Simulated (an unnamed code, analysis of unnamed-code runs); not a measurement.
# Where H_i (bond centre, by O) puts its levels in the gap of Ga2O3 (R-3c)

Wanted: the transition levels of a hydrogen interstitial in Ga2O3 (R-3c), from a cell of 80 host atoms with 1 H put in.

Calculated with the unnamed code; place-levels on PBE runs: charge-transition levels and formation energies with image-charge correction and potential alignment at the atomic sites; PAW set soft_1.

Most raw output is cut from this account.

**1. The structure**

The cell holds 81 atoms: 32 Ga, 48 O and 1 H. Its edges and angles: a = 10.798 Å, b = 10.798 Å, c = 10.798 Å, α = 55.9°, β = 55.9°, γ = 55.9°. It derives from Ga2O3 (space group R-3c). Nearest the centre at fractional (0.526, 0.352, 0.451): H81 at 0.00 Å, Ga1 at 0.98 Å, O48 at 0.98 Å, O15 at 2.25 Å, O47 at 2.32 Å, O29 at 2.37 Å, O20 at 2.37 Å, Ga53 at 2.39 Å.

Coordinates:

Known beforehand: the electronic dielectric constant, (4.48, 4.48, 4.34), and the static one, (13.08, 13.08, 18.82), from a response run on this crystal (DFPT, PBEsol) at that run's own cell.

The cell's shortest repeat is 10.1 Å.

**2. Charge states**

A transition level is the Fermi level at which two charge states cost the same, so each charge needs its own total energy, at its own relaxed structure.

Each atom starts 0.05 Å or so off its site in a random direction. Forces are taken at the zone centre alone. The cell holds 1 electron fewer than the neutral one, with a uniform background that keeps it neutral on the whole.

The sampling was tested on the host first: at the k-points planned (1x1x1 Gamma-centred) its energy lies 0.012 eV an atom from the dense-mesh value, under the bound of 0.02 eV set for this test; that bounds the host's error, not the defect's.

One state's input; the others differ in charge, spin, start and seed, and in occupations where the table says so.

qp1.relax_smeared/input.yaml reads:

```yaml
crystal:
  lattice:
    - [2.52897545, 1.46010467, 4.54130801]
    - [-2.52897545, 1.46010467, 4.54130801]
    - [0.0, -2.92020929, 4.54130802]
  atoms:
    - { symbol: Ga, position: [0.85584135, 0.85584135, 0.85584135] }
    - { symbol: Ga, position: [0.64415865, 0.64415865, 0.64415865] }
    - { symbol: Ga, position: [0.14415865, 0.14415865, 0.14415865] }
    - { symbol: Ga, position: [0.35584135, 0.35584135, 0.35584135] }
    - { symbol: O, position: [0.75, 0.44690031, 0.05309969] }
    - { symbol: O, position: [0.44690031, 0.05309969, 0.75] }
    - { symbol: O, position: [0.05309969, 0.75, 0.44690031] }
    - { symbol: O, position: [0.25, 0.55309969, 0.94690031] }
    - { symbol: O, position: [0.94690031, 0.25, 0.55309969] }
    - { symbol: O, position: [0.55309969, 0.94690031, 0.25] }
  supercell: [2, 2, 2]
  defects:
    - { interstitial: { symbol: H, position: [0.526396, 0.352188, 0.450605] } }
total_charge: 1
basis:
  ecutwfc: 420
  xc_grid: 2
hamiltonian:
  xc: pbe
  pseudopotentials: { kind: paw, paw: { folder: soft_1 } }
kpoints:
  mp_grid: { grid: [1, 1, 1] }
scf:
  occupations: { method: fermi_dirac, width: 0.01 }
  max_iter: 80
output:
  forces: true
  charged_corrections:
    epsilon: [4.48, 4.48, 4.34]
    static_epsilon: [13.08, 13.08, 18.82]
relax:
  f_tol: 0.01
  max_steps: 80
  random_displacement: { amplitude: 0.05, seed: 1952 }
checkpoint:
  write: "../qp1.relax_smeared.run"
  compress: false
  write_wavefunctions: true
  write_every: 100000
```

Started as:

```
> dft run input.yaml --threads 4 --pin off --max-ram 11304MiB --backend cpu --events-out ev --progress --plain --runs-dir out
```

The run of this state that the levels use, under PBE:

qp1.point/input.yaml reads:

```yaml
crystal:
  checkpoint: "../qp1.relax_smeared.run"
  host: checkpoint
total_charge: 1
basis:
  ecutwfc: 420
  xc_grid: 2
hamiltonian:
  xc: pbe
  pseudopotentials: { kind: paw, paw: { folder: soft_1 } }
kpoints:
  mp_grid: { grid: [1, 1, 1] }
scf:
  occupations: { method: fermi_dirac, width: 0.01 }
  max_iter: 80
output:
  forces: true
  eigenvalues: true
  charged_corrections:
    epsilon: [4.48, 4.48, 4.34]
    static_epsilon: [13.08, 13.08, 18.82]
    defect_position: [0.526396, 0.352188, 0.450605]
  eigenstates: { localisation: true }
  populations: true
  band_densities: [{ bands: [v1, v1] }, { bands: [c1, c1] }]
  write_density: true
  write_potential: true
  volumetric_format: npy
  elf: true
checkpoint:
  read: "../qp1.relax_smeared.run"
  write: "../qp1.point.run"
  compress: false
  write_wavefunctions: false
  write_every: 100000
```

Relaxations under PBE at the zone centre alone; times on 4 threads of Arm Neoverse V2, shared host:

```csv
charge,moment (μB),occupations,outcome,steps,largest displacement against the far atoms (Å),time
0,1,fermi-dirac,converged,16,1.31,4.6 min
+1,0,fermi-dirac,converged,17,1.32,2.8 min
```

Single points under PBE at the zone centre alone; times on 4 threads of Arm Neoverse V2, shared host:

```csv
charge,moment (μB),occupations,outcome,time
0,1,fermi-dirac,converged,30 s
+1,0,fermi-dirac,converged,11 s
```

Distances (Å) from H81 to the nearest atoms after relaxation with PBE:

```csv
charge,moment (μB),1.,2.,3.,4.,5.,6.
0,1,O 1.00,O 1.76,Ga 2.13,Ga 2.23,O 2.31,Ga 2.40
+1,0,O 1.00,O 1.76,Ga 2.13,Ga 2.23,O 2.31,Ga 2.40
```

**3. place-levels, PBE**

A charged cell interacts with its images and the background, and its potential has another zero than the host's. place-levels removes the first by a point-charge model, screened by the static dielectric constant since the ions have relaxed around the charge, and the second by comparing potentials at atoms far from the defect.

The host is a run of the defect-free crystal in the same cutoffs, grids and k-points, so that basis and sampling errors cancel in part in the differences. Its band edges come from a run of the primitive cell that searches the zone for them. Chemical potentials are energies per atom of H (H2 molecule), run with the same functional and cutoff.

levels.point.yaml reads:

```yaml
host:
  run: host.point.run
  levels_from: { run: edges.point.run }
states: [q0_M1.point.run, qp1.point.run]
geometry_from:
  q0_M1.point.run: q0_M1.relax_smeared.run
  qp1.point.run: qp1.relax_smeared.run
  host.point.run: host.relax.run
chemical_potentials:
  H:
    energy: -15.871965
    dataset: "<sha256 of the dataset>"
epsilon: [4.48, 4.48, 4.34]
static_epsilon: [13.08, 13.08, 18.82]
vertical:
  - { from: qp1.point.run, to: qp1.point_neutral.run }
```

Started as:

```
> dft place-levels levels.point.yaml -- --threads 4 --pin off --max-ram 11304MiB
```

Run time: 0.25 s. Hardware: 4 threads of Arm Neoverse V2, shared host.

Levels between the charges placed, in eV above the valence top:

```csv
,gap (eV),(+1/0)
PBE,2.40,2.25
```

Corrections by state:

```csv
charge,moment (μB),image terms and alignment (eV),band filling (eV),ε used,"over the lowest of its charge, as the program ranks them, band filling apart (eV)"
+1,0.0,0.158,-,"principal values (13.08, 13.08, 18.82)",0.000
0,1.0,0.000,-,-,0.000
```

The charged structures listed were also run neutral, and place-levels reads from each pair, by the potential or the spins, how wide the charge is by which they differ; that can be the carrier of either run.

```csv
charge,rms radius (Å),spread where it is widest against the cell (Å),wide from (Å),reading
+1,6.8,4.03,1.44,wide
```

The neutral runs of these pairs need not share the spin of the lowest neutral state, and very wide values only mean spread over the cell.

From the program's caveats on the states, each cut to its opening words:

- charge +1: it parts from the run at its places by a charge that spreads by about 4 Å along one vector (1.4 Å or more is wide), by its potential at epsilon [4.48, 4.48, [...]
- charge +1, 0 (1 μB): its only k-point is the zone centre, where a defect's energies can be off by tenths of an eV or more
- charge +1, 0 (1 μB): its displacements don't fall off away from the defect: farther atoms stand 0.02 Å off the host's places
- charge 0 (1 μB): flagged: stability check not made

The host's formation energy from the elements is -1.791 eV per atom; it sets how far the chemical potentials can move.

Limit set by the element alone; other compounds of these elements are not counted. Chemical potentials from the elements' reference states: Ga 0.00 eV, O -2.99 eV, H 0.00 eV. Formation energy by charge state (Ga-rich; gap 2.40 eV):

```csv
charge,at valence top (eV),at conduction bottom (eV),correction included (eV)
+1,-1.59,0.82,0.16
0,0.66,0.66,0.00
```

| Fermi level (eV) | lowest formation energy (eV) |
| --- | --- |
| 0.00 | -1.59 |
| 0.22 | -1.37 |
| 0.44 | -1.15 |
| 0.66 | -0.93 |
| 0.87 | -0.72 |
| 1.09 | -0.50 |
| 1.31 | -0.28 |
| 1.53 | -0.06 |
| 1.75 | 0.16 |
| 1.97 | 0.38 |
| 2.19 | 0.60 |
| 2.40 | 0.66 |

Limit set by the element alone; other compounds of these elements are not counted. Chemical potentials from the elements' reference states: O 0.00 eV, Ga -4.48 eV, H 0.00 eV. Formation energies (O-rich), with the Fermi level at the valence top and at the conduction bottom (gap 2.40 eV):

```csv
charge,at valence top (eV),at conduction bottom (eV),correction included (eV)
+1,-1.59,0.82,0.16
0,0.66,0.66,0.00
```

```json
{"Fermi level (eV)": "0.00", "lowest formation energy (eV)": "-1.59"}
{"Fermi level (eV)": "0.22", "lowest formation energy (eV)": "-1.37"}
{"Fermi level (eV)": "0.44", "lowest formation energy (eV)": "-1.15"}
{"Fermi level (eV)": "0.66", "lowest formation energy (eV)": "-0.93"}
{"Fermi level (eV)": "0.87", "lowest formation energy (eV)": "-0.72"}
{"Fermi level (eV)": "1.09", "lowest formation energy (eV)": "-0.50"}
{"Fermi level (eV)": "1.31", "lowest formation energy (eV)": "-0.28"}
{"Fermi level (eV)": "1.53", "lowest formation energy (eV)": "-0.06"}
{"Fermi level (eV)": "1.75", "lowest formation energy (eV)": "0.16"}
{"Fermi level (eV)": "1.97", "lowest formation energy (eV)": "0.38"}
{"Fermi level (eV)": "2.19", "lowest formation energy (eV)": "0.60"}
{"Fermi level (eV)": "2.40", "lowest formation energy (eV)": "0.66"}
```

**4. What a wrong or other choice does**

The levels are placed again with one choice changed, to see how much they rest on it.

levels.try0.yaml is levels.point.yaml with these lines changed:

```diff
-epsilon: [4.48, 4.48, 4.34]
-static_epsilon: [13.08, 13.08, 18.82]
+epsilon: 1.0001
+static_epsilon: 1.0001
```

Started as:

```
> dft place-levels levels.try0.yaml -- --threads 4 --pin off --max-ram 11304MiB
```

Wall time 0.26 s (4 threads of Arm Neoverse V2, shared host).

The change: no screening of the image charge.

Levels in eV above the valence top; the changed ones are not the defect's:

```csv
,gap (eV),(+1/0)
changed,2.40,0.90
as set up,2.40,2.25
```

The largest shift is 1.35 eV.

**5. Another choice**

levels.try1.yaml is levels.point.yaml with these lines changed:

```diff
-epsilon: [4.48, 4.48, 4.34]
-static_epsilon: [13.08, 13.08, 18.82]
+epsilon: 500.0
+static_epsilon: 500.0
```

Started as:

```
> dft place-levels levels.try1.yaml -- --threads 4 --pin off --max-ram 11304MiB
```

Run time: 0.25 s. Hardware: 4 threads of Arm Neoverse V2, shared host.

The change: a very large dielectric constant, which removes the point-charge term and changes the alignment.

Levels in eV above the valence top; the changed ones are not the defect's:

```csv
,gap (eV),(+1/0)
changed,2.40,2.35
as set up,2.40,2.25
```

The largest shift is 0.10 eV.

**6. Outcome**

```
gap of the host                                                          : 2.40 eV (PBE)
level (plus 1/0)                                                         : 2.25 eV above the valence top
lowest of the charges placed, just above the valence top (0.02 eV)       : +1
lowest of the charges placed, just below the conduction bottom (0.02 eV) : 0
lowest formation energy at mid-gap of the charges run, Ga-rich           : -0.39 eV
lowest formation energy at mid-gap of the charges run, O-rich            : -0.39 eV
```

**Reading.** Of the charges placed (0 and +1), the lowest changes at 2.25 eV (+1/0) above the valence top, in a gap of 2.40 eV. (+1/0) lies nearer to a band edge than the share of the finite-size correction in it (0.16 eV), and that correction holds for a localised charge alone. Charges above +1 and below 0 were not placed, so these runs say nothing of levels that involve them. States placed: +1 at 0 μB; 0 at 1 μB. Other spin states or structures, where not listed, weren't placed. At charge 0 and +1 the atom put in ends up to 1.3 Å from its starting place, so the name tells the start alone and the levels can join different sites. H is taken at its element; compounds, which aren't counted here, bound the chemical potentials and would shift these formation energies. Limits: sampling at the zone centre alone can move energies of charged and open-shell states by tenths of an eV or more in cells of this size; PBE makes the gap too small and tends to spread out bound carriers; where a gas molecule sets a chemical potential or the host's formation energy, its binding is uncorrected.

[Logs are printed without paths, hosts, clocks, repeated set-up lines and the standing remarks that a program may print on its own settings, such as how far it seeks lower states.]

[Hosts, paths, dates, database ids (printed as entryN), source tags and the programs' standing remarks are cut or masked in the printed files.]

[Where a table of states has a column of steps, it counts the stored structures, which are thinned; the runs took as many ionic steps or more.]

[A defect's name tells the site on which it was built; relaxed atoms can leave that site.]

[For some hosts the program warned that the k-mesh of the response run may be too coarse for force constants and the static dielectric constant; such warnings are not shown here.]
